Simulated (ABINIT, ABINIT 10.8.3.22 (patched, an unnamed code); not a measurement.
**KI (Pm-3m): G0W0 on several meshes in ABINIT**

Wanted: mesh dependence and cost of G0W0 for KI (Pm-3m).

Method: LDA and many-body steps on it, plane waves, in ABINIT 10.8.3.22 (patched build).

**1. The starting structure**

The structure is cubic, space group Pm-3m (No. 221). The conventional cell has a = 4.291 Å, b = 4.291 Å, c = 4.291 Å, α = 90.00°, β = 90.00°, γ = 90.00°. Nearest to K lie 8 I at 3.72 Å. I has 8 K at 3.72 Å nearest. Farther neighbours and most contacts between anions are not listed.

The cell and positions are those that the Materials Project relaxed with its own functionals (PBE, PBE+U or r2SCAN), kept fixed. This is not the form that KI usually takes at ambient conditions. Spin-orbit coupling is left out unless a step names it.

**2. Empty states on the mesh, 2×2×2 mesh, 148 bands**

This step: ABINIT 10.8.3.22 (patched build); DFT, LDA, plane waves, norm-conserving pseudopotentials.

The sums over transitions need many empty states on a uniform mesh; this step solves for them.

Input file run.abi:

```
acell 3*1.0 Angstrom
rprim 
  4.291196660000 0.000000000000 0.000000000000
  0.000000000000 4.291196660000 0.000000000000
  0.000000000000 0.000000000000 4.291196660000
ntypat 2
znucl 19 53
natom 2
typat 1 2
xred 
  0.000000000000 0.000000000000 0.000000000000
  0.500000000000 0.500000000000 0.500000000000
pp_dirpath "pseudos"
pseudos "K.upf, I.upf"
ecut 32
ngkpt 2 2 2
nshiftk 1
shiftk 0 0 0
kptopt 1
chksymbreak 0
iscf -2
irdden 1
istwfk *1
nband 148
nbdbuf 12
tolwfr 1e-09
nstep 60
prtvol 0
indata_prefix "in"
outdata_prefix "out"
tmpdata_prefix "tmp"
```

The run is started by

```sh
$ abinit run.abi > log
```

Numbers of over 12 decimals in the logs are rounded to 6 here.

Log:

```text
.Version 10.8.3.22 of ABINIT. v10.8.2 released Aug 2026.

 Symmetries : space group Pm -3 m (#221); Bravais cP (primitive cubic)
[... echo of the input left out ...]
== DATASET  1 ==================================================================
-   mpi_nproc: 1, omp_nthreads: -1 (-1 if OMP is not activated)

--- !DatasetInfo
iteration_state: {dtset: 1, }
dimensions: {natom: 2, nkpt: 4, mband: 148, nsppol: 1, nspinor: 1, nspden: 1, mpw: 4636, }
cutoff_energies: {ecut:  32.0, pawecutdg:  -1.0, }
[...]
2.72958    2.72958    2.72958    2.76994    2.76994    2.76994    2.77843    2.77843
   2.77843    2.81571    2.81571    2.81571    2.90011    2.90013    2.90017    2.91291
   2.92521    2.92540    2.94841    2.94898
 prteigrs : prtvol=0 or 1, do not print more k-points.

== END DATASET(S) ==============================================================
================================================================================

 -outvars: echo values of variables after computation  --------
            nband         148
             nkpt           4
          spgroup         221
 [... the other variables as echoed above ...]

 Calculation completed.
```

Wall time 68 s (1 MPI rank of Arm Neoverse V2, shared host); peak memory 0.12 GiB.

This step gave:

```yaml
gap: 2.984 eV
k_of_the_valence_top: 0.5, 0.5, 0
k_of_the_conduction_bottom: 0, 0, 0
least_direct_gap: 3.352 eV
k_points_computed: 4
lowest_point_of_the_top_converged_band_above_the_valence_top: 69.7365 eV
```

On this mesh the gap is 2.984 eV.

The density comes from a self-consistent run that is not shown.

**3. Screening, 2×2×2 mesh, 60 bands, screening to 114.3 eV**

The RPA dielectric matrix is built and inverted for each q.

This step: RPA screening on LDA, plane waves, norm-conserving pseudopotentials.

run.abi, as its differences from that of step 2:

```diff
@@ -20,10 +20,11 @@
 chksymbreak 0
-iscf -2
-irdden 1
 istwfk *1
-nband 148
-nbdbuf 12
-tolwfr 1e-09
-nstep 60
-prtvol 0
+occopt 1
+irdwfk 1
+optdriver 3
+nband 60
+ecuteps 4.2
+inclvkb 2
+awtr 1
+symchi 1
 indata_prefix "in"
```

The run is started by

```sh
$ abinit run.abi > log
```

Log:

```text
.Version 10.8.3.22 of ABINIT. v10.8.2 released Aug 2026.

 Symmetries : space group Pm -3 m (#221); Bravais cP (primitive cubic)
[... echo of the input left out ...]
== DATASET  1 ==================================================================
-   mpi_nproc: 1, omp_nthreads: -1 (-1 if OMP is not activated)

--- !DatasetInfo
iteration_state: {dtset: 1, }
dimensions: {natom: 2, nkpt: 4, mband: 60, nsppol: 1, nspinor: 1, nspden: 1, mpw: 4636, }
cutoff_energies: {ecut:  32.0, pawecutdg:  -1.0, }
electrons: {nelect:   1.60000000E+01, charge:   0.00000000E+00, occopt:   1.00000000E+00, tsmear:   1.00000000E-02, }

 SCREENING: Calculation of the susceptibility and dielectric matrices

 Based on a program developped by R.W. Godby, V. Olevano, G. Onida, and L. Reining.
 Incorporated in ABINIT by V. Olevano, G.-M. Rignanese, and M. Torrent.
.Using double precision arithmetic ; gwpc =  8

[... cell and pseudopotentials left out ...]
--------------------------------------------------------------------------------

 ==== K-mesh for the wavefunctions ====
 Number of points in the irreducible wedge :     4
[... list of points left out ...]
 Together with 48 symmetry operations and time-reversal symmetry
 yields     8 points in the full Brillouin Zone.

 ==== Q-mesh for the screening function ====
 Number of points in the irreducible wedge :     4
[... list of points left out ...]
 Together with 48 symmetry operations and time-reversal symmetry
 yields     8 points in the full Brillouin Zone.

 setmesh: FFT mesh size selected  =    27x   27x   27
          total number of points  =        19683

 vcoul_init : cutoff-mode = AUXILIARY_FUNCTION
 q-points for optical limit:   1
     1)      0.000010    0.000020    0.000030

- screening: taking advantage of time-reversal symmetry
- Maximum band index for partially occupied states nbvw = 8
- Remaining bands to be divided among processors   nbcw = 52
- Number of bands treated by each node ~52

 Number of electrons calculated from density =   16.0000; Expected =   16.0000
 average of density, n =  0.030005
 r_s =    1.9964
 omega_plasma =   16.7090 [eV]

 calculating chi0 at frequencies [eV] :
  1    0.000000E+00    0.000000E+00
  2    0.000000E+00    1.670897E+01

--------------------------------------------------------------------------------
  q-point number  1        q = ( 0.000000, 0.000000, 0.000000) [r.l.u.]
--------------------------------------------------------------------------------
[... chi0 elements left out ...]
 For q-point:  0.000010 0.000020 0.000030
  dielectric constant =   4.5375
  dielectric constant without local fields =   5.4722

  Average fulfillment of the sum rule on Im[epsilon] for q-point    1 :     67.13  [%]
[... wings left out ...]
  q-point number  2        q = ( 0.500000, 0.000000, 0.000000) [r.l.u.]
--------------------------------------------------------------------------------
[... chi0 elements left out ...]
  Average fulfillment of the sum rule on Im[epsilon] for q-point    2 :     76.66  [%]

 [... 2 further q-points ...]
```

Elapsed: 5.8 s, on 1 MPI rank; peak memory 0.16 GiB.

This step gave:

| Quantity | Value |
| --- | --- |
| ε∞ with local fields, on this mesh, along the program's q direction | 4.537 |
| the same without local fields | 5.472 |
| plasma frequency | 16.71 eV |
| plane waves in the screening matrix | 203 |

Local fields lower ε∞ by 17 %. On a Γ-centred mesh this coarse the value itself is usually too large, while a short band sum pulls it down.

**4. 2×2×2**

The self-energy is evaluated for the states that the input lists, and the levels follow from it, in one-shot runs by the linearised quasiparticle equation.

This step: G0W0 on LDA, plane waves, norm-conserving pseudopotentials.

run.abi, as its differences from that of step 3:

```diff
@@ -23,8 +23,17 @@
 irdwfk 1
-optdriver 3
+optdriver 4
 nband 60
+gwcalctyp 0
+ecutsigx 32
+symsigma 1
+nkptgw 2
+kptgw 
+  0.5000000000 0.5000000000 0.0000000000
+  0.0000000000 0.0000000000 0.0000000000
+bdgw 
+  6 10
+  6 11
 ecuteps 4.2
-inclvkb 2
-awtr 1
-symchi 1
+irdscr 1
+ppmodel 1
 indata_prefix "in"
```

The run is started by

```sh
$ abinit run.abi > log
```

Log:

```text
.Version 10.8.3.22 of ABINIT. v10.8.2 released Aug 2026.

 Symmetries : space group Pm -3 m (#221); Bravais cP (primitive cubic)
[... echo of the input left out ...]
== DATASET  1 ==================================================================
-   mpi_nproc: 1, omp_nthreads: -1 (-1 if OMP is not activated)

--- !DatasetInfo
iteration_state: {dtset: 1, }
dimensions: {natom: 2, nkpt: 4, mband: 60, nsppol: 1, nspinor: 1, nspden: 1, mpw: 4636, }
cutoff_energies: {ecut:  32.0, pawecutdg:  -1.0, }
electrons: {nelect:   1.60000000E+01, charge:   0.00000000E+00, occopt:   1.00000000E+00, tsmear:   1.00000000E-02, }

 SIGMA: Calculation of the GW corrections

 Based on a program developped by R.W. Godby, V. Olevano, G. Onida, and L. Reining.
 Incorporated in ABINIT by V. Olevano, G.-M. Rignanese, and M. Torrent.
.Using double precision arithmetic ; gwpc =  8

[... cell and pseudopotentials left out ...]
--------------------------------------------------------------------------------

 ==== K-mesh for the wavefunctions ====
 Number of points in the irreducible wedge :     4
[... list of points left out ...]
 Together with 48 symmetry operations and time-reversal symmetry
 yields     8 points in the full Brillouin Zone.

 ==== Q-mesh for screening function ====
 Number of points in the irreducible wedge :     4
[... list of points left out ...]
 Together with 48 symmetry operations and time-reversal symmetry
 yields     8 points in the full Brillouin Zone.

 vcoul_init : cutoff-mode = AUXILIARY_FUNCTION
 q-points for optical limit:   1
     1)      0.000010    0.000020    0.000030
 setmesh: FFT mesh size selected  =    45x   45x   45
          total number of points  =        91125

 Number of electrons calculated from density =   16.0000; Expected =   16.0000
 average of density, n =  0.030005
 r_s =    1.9964
 omega_plasma =   16.7090 [eV]

 === KS Band Gaps ===
  >>>> For spin  1
   Minimum direct gap =   3.3522 [eV], located at k-point      :   0.0000  0.0000  0.0000
   Fundamental gap    =   2.9838 [eV], Top of valence bands at :   0.5000  0.5000  0.0000
                                       Bottom of conduction at :   0.0000  0.0000  0.0000
 SIGMA fundamental parameters:
 PLASMON POLE MODEL  1
 number of plane-waves for SigmaX                 4625
 number of plane-waves for SigmaC and W            203
 number of plane-waves for wavefunctions          4625
 number of bands                                    60
 number of independent spin polarizations            1
 number of spinorial components                      1
 number of k-points in IBZ                           4
 number of q-points in IBZ                           4
 number of symmetry operations                      48
 number of k-points in BZ                            8
 number of q-points in BZ                            8
 number of frequencies for dSigma/dE                 9
 frequency step for dSigma/dE [eV]                0.25
 number of omega for Sigma on real axis              0
 max omega for Sigma on real axis  [eV]           0.00
 zcut for avoiding poles [eV]                     0.10

 EPSILON^-1 parameters (SCR file):
 dimension of the eps^-1 matrix on file            203
 dimension of the eps^-1 matrix used               203
 number of plane-waves for wavefunctions          4625
 number of bands                                    60
 number of q-points in IBZ                           4
 number of frequencies                               2
 number of real frequencies                          1
 number of imag frequencies                          1

 matrix elements of self-energy operator (all in [eV])

 Perturbative Calculation

--- !SelfEnergy_ee
iteration_state: {dtset: 1, }
kpoint     : [   0.500,    0.500,    0.000, ]
spin       : 1
KS_gap     :    3.663
QP_gap     :    5.549
Delta_QP_KS:    1.886
data: !SigmaeeData |
     Band     E0 <VxcDFT>   SigX SigC(E0)      Z dSigC/dE  Sig(E)    E-E0       E
        6  -0.429 -10.326 -13.514   1.953   0.840  -0.191 -11.363  -1.037  -1.465
        7  -0.429 -10.326 -13.514   1.953   0.840  -0.191 -11.363  -1.037  -1.465
        8   1.313 -11.349 -14.380   2.001   0.804  -0.243 -12.177  -0.828   0.485
        9   4.976  -7.412  -3.047  -3.096   0.834  -0.200  -6.354   1.058   6.034
       10   6.804  -8.569  -3.617  -3.162   0.831  -0.204  -7.082   1.487   8.290

--- !SelfEnergy_ee
iteration_state: {dtset: 1, }
kpoint     : [   0.000,    0.000,    0.000, ]
spin       : 1
KS_gap     :    3.352
QP_gap     :    5.313
Delta_QP_KS:    1.961
data: !SigmaeeData |
     Band     E0 <VxcDFT>   SigX SigC(E0)      Z dSigC/dE  Sig(E)    E-E0       E
        6   0.944 -11.106 -14.169   1.982   0.804  -0.244 -11.975  -0.869   0.075
        7   0.944 -11.106 -14.169   1.982   0.804  -0.244 -11.975  -0.869   0.075
        8   0.944 -11.106 -14.169   1.982   0.804  -0.244 -11.975  -0.869   0.075
        9   4.297  -7.545  -3.043  -3.193   0.834  -0.199  -6.453   1.092   5.389
       10   5.876  -7.801  -3.166  -3.111   0.833  -0.201  -6.532   1.269   7.145
       11   5.876  -7.801  -3.166  -3.111   0.833  -0.201  -6.532   1.269   7.145

== END DATASET(S) ==============================================================
================================================================================

 -outvars: echo values of variables after computation  --------
           etotal      0.0000000000E+00
            nband          60
             nkpt           4
          spgroup         221
 [... the other variables as echoed above ...]

 Calculation completed.
```

The job ended after 7.5 s (1 MPI rank; peak memory 0.18 GiB).

Numbers from this step:

```
G0W0 gap on the points computed              : 4.904 eV
starting gap on the mesh                     : 2.984 eV
k of the valence top                         : 0.5, 0.5, 0
k of the conduction bottom                   : 0, 0, 0
Z at the valence top                         : 0.804
Z at the conduction bottom                   : 0.834
least direct G0W0 gap on the computed points : 5.314 eV
```

The gap on the mesh goes from 2.98 eV to 4.90 eV, a correction of +1.92 eV.

**5. Empty states on the mesh, 4×4×4 mesh, 66 bands**

This step: DFT, LDA, plane waves, norm-conserving pseudopotentials.

run.abi, as its differences from that of step 4:

```diff
@@ -15,3 +15,3 @@
 ecut 32
-ngkpt 2 2 2
+ngkpt 4 4 4
 nshiftk 1
@@ -20,20 +20,10 @@
 chksymbreak 0
+iscf -2
+irdden 1
 istwfk *1
-occopt 1
-irdwfk 1
-optdriver 4
-nband 60
-gwcalctyp 0
-ecutsigx 32
-symsigma 1
-nkptgw 2
-kptgw 
-  0.5000000000 0.5000000000 0.0000000000
-  0.0000000000 0.0000000000 0.0000000000
-bdgw 
-  6 10
-  6 11
-ecuteps 4.2
-irdscr 1
-ppmodel 1
+nband 66
+nbdbuf 6
+tolwfr 1e-09
+nstep 60
+prtvol 0
 indata_prefix "in"
```

The run is started by

```sh
$ abinit run.abi > log
```

Log:

```text
.Version 10.8.3.22 of ABINIT. v10.8.2 released Aug 2026.

 Symmetries : space group Pm -3 m (#221); Bravais cP (primitive cubic)
[... echo of the input left out ...]
== DATASET  1 ==================================================================
-   mpi_nproc: 1, omp_nthreads: -1 (-1 if OMP is not activated)

--- !DatasetInfo
iteration_state: {dtset: 1, }
dimensions: {natom: 2, nkpt: 10, mband: 66, nsppol: 1, nspinor: 1, nspden: 1, mpw: 4636, }
cutoff_energies: {ecut:  32.0, pawecutdg:  -1.0, }
[...]
1.34115    1.34115    1.34115    1.37177    1.37177    1.37177    1.38121    1.40604
   1.40604    1.40604    1.43068    1.43068    1.48455    1.48455    1.48455    1.50296
   1.50296    1.51139
 prteigrs : prtvol=0 or 1, do not print more k-points.

== END DATASET(S) ==============================================================
================================================================================

 -outvars: echo values of variables after computation  --------
            nband          66
             nkpt          10
          spgroup         221
 [... the other variables as echoed above ...]

 Calculation completed.
```

Elapsed: 51 s, on 1 MPI rank; peak memory 0.11 GiB.

This step gave:

```
gap                                                           : 2.984 eV
k of the valence top                                          : 0.5, 0.5, 0
k of the conduction bottom                                    : 0, 0, 0
least direct gap                                              : 3.352 eV
k points computed                                             : 10
lowest point of the top converged band, above the valence top : 37.62 eV
```

On this mesh the gap is 2.984 eV.

[end of part 1 of 2]

[Paths, hosts, dates, memory and timing lines, banners, echoed tables and standing remarks are left out of the program output.]

[Logs are printed without paths, hosts, clocks, repeated set-up lines and the standing remarks that a program may print on its own settings, such as how far it seeks lower states.]

[Runs of the session that timed out or met a known fault of the program may be left out.]

[Hosts, paths, dates, database ids (printed as entryN), source tags and the programs' standing remarks are cut or masked in the printed files.]

[G0W0 gaps are taken among the corrected bands and points alone; a level outside them can change the order at an edge.]

[Where the unnamed code stands beside ABINIT at settings called matched, ABINIT's density can come from a denser mesh and the files from another edition; pairs whose starting gaps differed by over 0.03 eV were left out, so agreement reads better than it is.]
